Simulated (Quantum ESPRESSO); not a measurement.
# Band-gap potentials of β-Si₃N₄ and the gap shift under pressure and in a coherent film

## What is wanted

A crystalline β-Si₃N₄ layer used as a barrier or a window is strained by its substrate, and its band gap moves with the strain. Two potentials, one for strain in the (0001) plane and one for strain along the c axis, let the shift be found for any small strain that keeps the hexagonal symmetry. They are derived here from four strained cells, then applied to hydrostatic pressure and to a film held at 1 % in-plane strain.

## Model

For small strain the gap is expanded to first order in the strain components. The rotation symmetry about c makes the two in-plane coefficients equal, and the shears are absent, so that

$$\Delta E_g=a\,(\varepsilon_{xx}+\varepsilon_{yy})+b\,\varepsilon_{zz}.$$

This assumes that the same two band edges bound the gap throughout and that terms quadratic in strain are small. The atoms relax at each strain, so their internal displacements are included in $a$ and $b$.

One path of strained cells cannot separate the two potentials. Two paths with different ratios of in-plane to axial strain can: biaxial strain with c free, and uniaxial stress along c with the plane free. Differences between the rows at +1 % and −1 % remove most of the quadratic terms:

$$\Delta_1=aX_1+bZ_1,\qquad \Delta_2=aX_2+bZ_2.$$

Here $X$ is the change of $\varepsilon_{xx}+\varepsilon_{yy}$ on a path, $Z$ that of $\varepsilon_{zz}$, and $\Delta$ that of the gap. Cramer's rule gives

$$a=\frac{\Delta_1Z_2-\Delta_2Z_1}{\det},\qquad b=\frac{X_1\Delta_2-X_2\Delta_1}{\det},\qquad \det=X_1Z_2-X_2Z_1.$$

## Input

| quantity | symbol | value | unit | origin |
| --- | --- | --- | --- | --- |
| gap at rest | $E_0$ | 4.181 | eV | computed [1] |
| pressure of the withheld run | $P^*$ | 10.01 | GPa | computed [2] |
| its strain along a | $\varepsilon_{xx}^*$ | −1.331 | % | computed [2] |
| its strain along c | $\varepsilon_{zz}^*$ | −1.160 | % | computed [2] |
| nominal setting of that run (pressure in GPa) | $x^*$ | 10 | – | imposed in the run |
| in-plane strain of a coherent film | $\varepsilon_\parallel$ | 1 | % | chosen condition |

[1] Computed: Quantum ESPRESSO 7.5, plane waves, GBRV 1.5 ultrasoft potentials, PBEsol, atoms relaxed at each strain, smallest gap on the mesh and on lines of high symmetry.

[2] Computed: Quantum ESPRESSO 7.5, plane waves, GBRV 1.5 ultrasoft potentials, PBEsol, cell and atoms relaxed under hydrostatic stress.

The strained cells are these.

Rows at ±1 % on the two paths (computed: Quantum ESPRESSO 7.5, plane waves, GBRV 1.5 ultrasoft potentials, PBEsol, atoms relaxed at each strain, smallest gap on the mesh and on lines of high symmetry):

| path | ε_xx (%) | ε_zz (%) | σ (GPa, tension +) | gap (eV) |
| --- | --- | --- | --- | --- |
| biaxial | −1.000 | 0.458 | −5.587 | 4.0015 |
| biaxial | 1.000 | −0.404 | 5.402 | 4.3353 |
| uniaxial | 0.194 | −1.000 | −5.031 | 4.3977 |
| uniaxial | −0.197 | 1.000 | 4.776 | 3.9659 |

Starting structures of one or more of the runs came from the Crystallography Open Database.

## The two potentials

Strains in percent are divided by 100. On the biaxial path

$$X_1=\frac{2\,[1.000-(-1.000)]}{100}=0.04000,\qquad Z_1=\frac{-0.404-0.458}{100}=-0.008620,$$

$$\Delta_1=4.3353-4.0015=0.3338\ \text{eV}.$$

On the uniaxial path

$$X_2=\frac{2\,[-0.197-0.194]}{100}=-0.007820,\qquad Z_2=\frac{1.000-(-1.000)}{100}=0.02000,$$

$$\Delta_2=3.9659-4.3977=-0.4318\ \text{eV}.$$

The determinant is

$$\det=0.04000\times0.02000-(-0.007820)(-0.008620)=7.326\times10^{-4},$$

and the potentials follow:

$$a=\frac{0.3338\times0.02000-(-0.4318)(-0.008620)}{7.326\times10^{-4}}=4.032\ \text{eV},$$

$$b=\frac{0.04000\times(-0.4318)-(-0.007820)\times0.3338}{7.326\times10^{-4}}=-20.01\ \text{eV}.$$

Stretching the plane opens the gap; stretching the axis closes it, and much more strongly.

## Hydrostatic pressure

The strains at 10.01 GPa are taken from a hydrostatic run whose gap was withheld from the fit. With them,

$$\Delta E_g^*=\frac{2\times4.032\times(-1.331)+(-20.01)(-1.160)}{100}=\frac{-10.73+23.21}{100}=0.125\ \text{eV}.$$

The axial term wins over the in-plane term, and the gap widens. The mean pressure coefficient is

$$\frac{\mathrm dE_g}{\mathrm dP}\approx\frac{1000\times0.125}{10.01}=12.5\ \text{meV/GPa}.$$

Referred to the volume strain, the same shift gives

$$a_V=\frac{100\times0.125}{2\times(-1.331)+(-1.160)}=-3.27\ \text{eV}.$$

This last value belongs to the hydrostatic path only. In a stretched film the volume grows and the gap grows with it, so a single volume potential would give the film shift the wrong sign.

## Coherent film

A film with a free surface follows the biaxial path, so its shift at $\varepsilon_\parallel=1\ \%$ is read from the mean slope of that path:

$$\Delta E_g^{film}=\frac{0.3338\times1.000}{1.000-(-1.000)}=0.167\ \text{eV}.$$

Under tension c contracts, and the two terms add: about 0.08 eV comes from the in-plane term and about 0.09 eV from the axial one. This is an interpolation of the input rows and no test of the model.

The mean slope hides an asymmetry. Measured from the gap at rest, 1 % tension raises the gap by about 0.15 eV, while 1 % compression lowers it by about 0.18 eV. For a film of known sign of strain these two values are the better ones. On the uniaxial path the two halves are nearly equal, about 0.22 eV each.

The slope must not be carried to larger tension. The full calculations show that near 1 % another conduction valley drops below the one at Γ, and the gap then falls; at 2 % tension it is already slightly smaller than at rest.

## Test against the withheld gap

| quantity | estimate | reference | unit | estimate less reference |
| --- | --- | --- | --- | --- |
| shift of the gap under hydrostatic stress | 0.125 | 0.116 (a) | eV | +0.0090 |

(a) Full calculation of the withheld run, as in [2].

The estimate is too high by 0.009 eV, about 8 % of the shift. Both sides use the same functional, and the strains are those of the reference run, so the comparison tests the linear form and its assumption of fixed band edges, not the elastic response or the functional.

Because the two terms partly cancel, a small error in either potential shows up enlarged in their sum. The full calculations show where it comes from: in the biaxial row at +1 % the lowest empty state is no longer at Γ, as it is in the other three rows, but in another valley about 0.009 eV lower. That row therefore breaks the assumption of fixed band edges.

The lower valley makes $\Delta_1$ too small, and with it $a$. If the Γ level is used in that row instead, $a$ rises to about 4.3 eV, $b$ hardly changes, and the miss nearly vanishes. The linear form itself thus holds well up to 10 GPa; the fault lies in one row of the fit.

## Answer and doubt

At this level of theory, hydrostatic pressure widens the gap by about 12 meV/GPa on average up to 10 GPa. In a coherent (0001) film the gap moves up by about 0.15 eV at 1 % tension and down by about 0.18 eV at 1 % compression; more tension than that lowers it again. The corresponding film stress is above 5 GPa, which a thick layer may not sustain without cracking or relaxing.

PBEsol understates the gap itself, so 4.181 eV should not serve as the absorption edge. The shifts, as differences, are less affected, but not free of the error. The computed gap is indirect, so these shifts apply to the weak absorption onset; in the film at 1 % strain, the full calculations show the direct gap at Γ moving only about half as much. None of this carries over to amorphous silicon nitride films.

## What would do better

The first improvement is to follow the conduction level at Γ through all four rows, so that both potentials belong to one pair of band edges. A run at 5 GPa supports this: the miss there is about half as large, as expected from a potential that is slightly off, whereas a quadratic term would leave about a quarter. Hybrid-functional or quasiparticle gaps at the same strained cells would test the functional, and absorption measured on a single crystal under pressure would test the pressure coefficient.

A neighbouring quantity is the shift for in-plane strain with the c axis held fixed. The law makes it the in-plane term alone, about half the film shift. Computing it would test whether $a$, obtained here by subtracting a large axial contribution, stands on its own.

Wall times in the study that this comes from, which may hold more runs than are used here (Quantum ESPRESSO's pw.x, PBEsol, Si3N4, 14 atoms, k-mesh 4×4×9, cutoff 680.3 eV), on shared hosts:

| run | hardware | runs | wall time |
| --- | --- | --- | --- |
| cell relaxation | 8 MPI ranks of Arm Neoverse V1 | 2 | 65 s each |
| cell relaxation and bands at fixed density | 8 MPI ranks of Arm Neoverse V1 | 7 | 97 s to 5.6 min each |
| cell relaxation | 4 MPI ranks of Arm Neoverse V2 | 1 | 81 s |
| cell relaxation and bands at fixed density | 4 MPI ranks of Arm Neoverse V2 | 4 | 2.1 to 7 min each |
| cell relaxation | 8 MPI ranks of Arm Neoverse V2 | 1 | 49 s |
| cell relaxation and bands at fixed density | 8 MPI ranks of Arm Neoverse V2 | 3 | 3 to 3.3 min each |
| cell relaxation | 8 MPI ranks of Arm Neoverse N1 | 2 | 1.7 to 1.9 min each |
| cell relaxation and bands at fixed density | 8 MPI ranks of Arm Neoverse N1 | 7 | 2.8 to 10 min each |
